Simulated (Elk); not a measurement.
# Does EuZn2As2 carry moments in Elk?, part 2 of 2

Wanted: the moments of EuZn2As2 and the energy gained by spin polarisation.

Elk 11.2.3 (patched build); PBE; all-electron APW+lo, Dirac cores, scalar-relativistic bands.

So far. Step 2 (Run 1 (ferro +)): After 25 cycles the largest moment stands at 6.82 μB.

### 3. Run 2 (no spin polarisation)

This run holds no moments, which gives a state to set the others against.

Input file elk.in:

```
tasks
  0

xctype
  20

epsengy
  1e-05

maxscl
  100

rgkmax
  7.0

nempty
  12

swidth
  0.003

lmaxi
  3

sppath
  './'

avec
  7.95009116874 0.00000000000 0.00000000000
  -3.97504558428 6.88498091440 0.00000000000
  0.00000000000 0.00000000000 13.39361806701

atoms
  3
  'Eu.in'
  1
  0.0000000000 0.0000000000 0.0000000000   0.000000 0.000000 0.000000
  'Zn.in'
  2
  0.6666666700 0.3333333300 0.3675067300   0.000000 0.000000 0.000000
  0.3333333300 0.6666666700 0.6324932700   0.000000 0.000000 0.000000
  'As.in'
  2
  0.6666666700 0.3333333300 0.7330531300   0.000000 0.000000 0.000000
  0.3333333300 0.6666666700 0.2669468700   0.000000 0.000000 0.000000

ngridk
  8 8 4
```

Started as:

```sh
$ OMP_NUM_THREADS=2 elk
```

Numbers of over 12 decimals in the logs are rounded to 6 here.

What it wrote:

```text
Warning(gndstate): core states of species 3 leak from the muffin-tin :   0.1754894744E-03

--- INFO.OUT ---
┌─────────────────────────┐
│ Elk code version 11.2.3 │
└─────────────────────────┘

All units are atomic (Hartree, Bohr, etc.)

┌─────────────────────────────────────────────────┐
│ Ground-state run starting from atomic densities │
└─────────────────────────────────────────────────┘

Lattice vectors :
   7.950091169       0.000000000       0.000000000
  -3.975045584       6.884980914       0.000000000
   0.000000000       0.000000000       13.39361807

Species : 1 (Eu)
 parameters loaded from : Eu.in
 name : europium
 nuclear charge    :   -63.00000000
 electronic charge :    63.00000000
 atomic mass :    277013.4259
 muffin-tin radius :    2.800000000
 number of radial points in muffin-tin :   1393
 inner part over the whole radius :   0.9899008687E-02
 number on inner part of muffin-tin    :    997
 approximate nuclear radius :   0.9548609764E-04
 number of mesh points to nuclear radius :    510
 atomic positions (lattice), magnetic fields (Cartesian) :
  1 :   0.00000000  0.00000000  0.00000000    0.00000000  0.00000000  0.00000000

Species : 2 (Zn)
 parameters loaded from : Zn.in
 name : zinc
 nuclear charge    :   -30.00000000
 electronic charge :    30.00000000
 atomic mass :    119233.3130
 muffin-tin radius :    2.366757492
 number of radial points in muffin-tin :    993
 inner part over the whole radius :   0.9884338486E-02
 number on inner part of muffin-tin    :    701
 approximate nuclear radius :   0.7484757725E-04
 number of mesh points to nuclear radius :    338
 atomic positions (lattice), magnetic fields (Cartesian) :
  1 :  -0.33333333  0.33333333  0.36750673    0.00000000  0.00000000  0.00000000
  2 :   0.33333333 -0.33333333 -0.36750673    0.00000000  0.00000000  0.00000000

Species : 3 (As)
 parameters loaded from : As.in
 name : arsenic
 nuclear charge    :   -33.00000000
 electronic charge :    33.00000000
 atomic mass :    136573.7220
 muffin-tin radius :    2.366757492
 number of radial points in muffin-tin :    993
 inner part over the whole radius :   0.9902458642E-02
 number on inner part of muffin-tin    :    702
 approximate nuclear radius :   0.7712558785E-04
 number of mesh points to nuclear radius :    342
 atomic positions (lattice), magnetic fields (Cartesian) :
  1 :  -0.33333333  0.33333333 -0.26694687    0.00000000  0.00000000  0.00000000
  2 :   0.33333333 -0.33333333  0.26694687    0.00000000  0.00000000  0.00000000

Total number of atoms per unit cell :    5
Total muffin-tin volume :    314.0836860
 ratio of muffin-tin to unit cell volume :   0.4284228430

Spin treatment :
 spin-unpolarised

Number of Bravais lattice symmetries :   24
Number of crystal symmetries         :   12
Crystal has inversion symmetry
Real symmetric eigensolver will be used

k-point grid :      8     8     4
k-point offset :    0.000000000       0.000000000       0.000000000
k-point set is reduced with full crystal symmetry group
Total number of k-points :       35

Muffin-tin radius times maximum |G+k| :    7.000000000
 using average radius
Maximum |G+k| for APW functions       :    2.853176367
Maximum (1/2)|G+k|²                   :    4.070307692
Maximum |G| for potential and density :    12.00000000
Constant for pseudocharge density :    8
 order of it for each species :   15  15  15
 order of it for pair densities of each species (exact exchange by exxq0 0: 15) :   13   9   9
Radial integration step length :    1

G-vector grid sizes :     32    32    54
Number of G-vectors :    21387

Maximum angular momentum used for
 APW functions            :    8
 outer part of muffin-tin :    6
 inner part of muffin-tin :    3

Number of empty states         :     60
Total number of valence states :    102
Total number of core states    :    106

Third-order local-orbitals added for an l without core states : T
Total number of local-orbitals :    118

Exchange-correlation functional :     20     0     0
 Perdew-Burke-Ernzerhof, Phys. Rev. Lett. 77, 3865 (1996)
 gradient requirement :    1
 generalised gradient approximation (GGA)

Smearing type :    3
 Fermi-Dirac
Smearing width :   0.3000000000E-02
Effective electronic temperature (K) :    947.3250744

Mixing type :    3
 Broyden mixing, J. Phys. A: Math. Gen. 17, L317 (1984)

Kohn-Sham potential initialised from atomic data

┌──────────────────────────────┐
│ Self-consistent loop started │
└──────────────────────────────┘

┌─────────────────┐
│ Loop number : 1 │
└─────────────────┘

Energies :
 Fermi                       :     0.213327
 sum of occupied eigenvalues :     -11362.332052756
 electron kinetic            :      19998.431961546
 core electron kinetic       :      19110.020632496
 Coulomb                     :     -38408.460263309
 Coulomb potential           :     -30850.681395949
 nuclear-nuclear             :     -2022.8727140633
 electron-nuclear            :     -41963.656282485
 Hartree                     :      5578.0687332393
 Madelung                    :     -22983.119565335
 xc potential                :     -510.08261835335
 exchange                    :     -538.39685896650
 correlation                 :     -9.681063
 electron entropic           :    -0.10249744121844E-01
 total energy                :     -18958.116473303

Density of states at Fermi energy :    332.1031762
 (states/Hartree/unit cell)

Estimated indirect band gap :   0.4162832640E-03
 from k-point 17 to k-point 12
Estimated direct band gap   :   0.3738402406E-02
 at k-point 28

Charges :
 core                        :    106.0000000
 valence                     :    83.00000000
 interstitial                :    9.690494422
 muffin-tins (core leakage)
  species : 1 (Eu)
   atom 1                    :    57.12282504     (  0.1917645200E-04)
  species : 2 (Zn)
   atom 1                    :    29.03116006     (  0.1037250553E-03)
   atom 2                    :    29.03116006     (  0.1037250553E-03)
  species : 3 (As)
   atom 1                    :    32.06218021     (  0.1762960131E-03)
   atom 2                    :    32.06218021     (  0.1762960131E-03)
 total in muffin-tins        :    179.3095056
 total calculated charge     :    188.9983974
 total charge                :    189.0000000
 error                       :   0.1602582094E-02

[... earlier loops left out ...]

┌──────────────────┐
│ Loop number : 26 │
└──────────────────┘

Energies :
 Fermi                       :     0.242358
 sum of occupied eigenvalues :     -11349.894469394
 electron kinetic            :      20082.303320431
 core electron kinetic       :      19108.389167196
 Coulomb                     :     -38494.632886013
 Coulomb potential           :     -30709.591035076
 nuclear-nuclear             :     -2022.8727140633
 electron-nuclear            :     -42277.320857991
 Hartree                     :      5805.5606860410
 Madelung                    :     -23139.837368475
 xc potential                :     -722.60675474863
 exchange                    :     -544.66213285529
 correlation                 :     -9.741864
 electron entropic           :    -0.26960753986021E-01
 total energy                :     -18966.760522963

Density of states at Fermi energy :    1048.834366
 (states/Hartree/unit cell)

Estimated indirect band gap :   0.3311905572E-04
 from k-point 2 to k-point 20
Estimated direct band gap   :   0.4102701787E-03
 at k-point 28

Charges :
 core                        :    106.0000000
 valence                     :    83.00000000
 interstitial                :    7.291325250
 muffin-tins (core leakage)
  species : 1 (Eu)
   atom 1                    :    61.04346510     (  0.1674917620E-04)
  species : 2 (Zn)
   atom 1                    :    28.84394113     (  0.9867663607E-04)
   atom 2                    :    28.84394113     (  0.9867663607E-04)
  species : 3 (As)
   atom 1                    :    31.48866369     (  0.1754894744E-03)
   atom 2                    :    31.48866369     (  0.1754894744E-03)
 total in muffin-tins        :    181.7086748
 total calculated charge     :    188.9988694
 total charge                :    189.0000000
 error                       :   0.1130633459E-02

┌──────────────────────────────┐
│ Self-consistent loop stopped │
└──────────────────────────────┘

Warning : core states of species 3 leak from the muffin-tin :   0.1754894744E-03

Wrote STATE.OUT
```

It took 3.3 min on 2 threads of Arm Neoverse N1, shared host; peak memory 0.2 GiB; 6.4 min of CPU time.

Numbers from this step:

```
density of states at the Fermi level : 38.54 states/eV/cell
final state                          : non-magnetic (no spin polarisation)
```

It lies 6868 meV a seeded atom over the first start.

### 4. The states side by side

These are free energies at a smearing of 0.0816 eV, so its entropy term is in the differences. They are divided by the number of seeded atoms, so that cells of unlike size compare.

Orders:

```csv
start,final state,typed order kept,energy over the lowest (meV a seeded atom),largest sphere moment (μB),net moment (μB a primitive cell),DOS at the Fermi level (states/eV a primitive cell),mesh matched,CPU time (s)
ferro +,ferromagnetic,yes,0,6.825,6.964,1.222,yes,3547
no spin polarisation,non-magnetic,-,6868,0,0,38.54,yes,386.3
```

### 5. What came out

```yaml
lower_run: with moments
largest_site_moment: 6.82 μB
energy_gained_by_spin_polarisation: 6868 meV a seeded atom
```

The crystal holds moments, up to 6.82 μB, and gains 6868 meV a seeded atom by them. No antiferromagnetic order was tried, so the session says nothing on how the moments order. A measured saturation moment is set beside the cell's net spin moment, without the orbital part, divided by the number of magnetic atoms. The f shell is half filled, so the spin-only picture is fair. Without a U the functional spreads the 4f electrons too much, so the state and its energies are unreliable.

Computed beside measured:

| quantity | measured | PBE |
| --- | --- | --- |
| moment (Eu) (μB) | 7 | 6.96 (-0.5 %) |

Measured values from pmc:9427830 (2022).

Verdict: The moment is off by -0.5 %. No cell relaxation is part of this session.

[Logs and program files are shortened in this print: banners, set-up blocks, solver, clock and traceback lines can be left out without a mark of their own.]

[Logs are printed without paths, hosts, clocks, repeated set-up lines and the standing remarks that a program may print on its own settings, such as how far it seeks lower states.]

[Hosts, paths, dates, database ids (printed as entryN), source tags and the programs' standing remarks are cut or masked in the printed files.]

[Where a cell is said to come from a database of computed structures, the database is the Materials Project.]
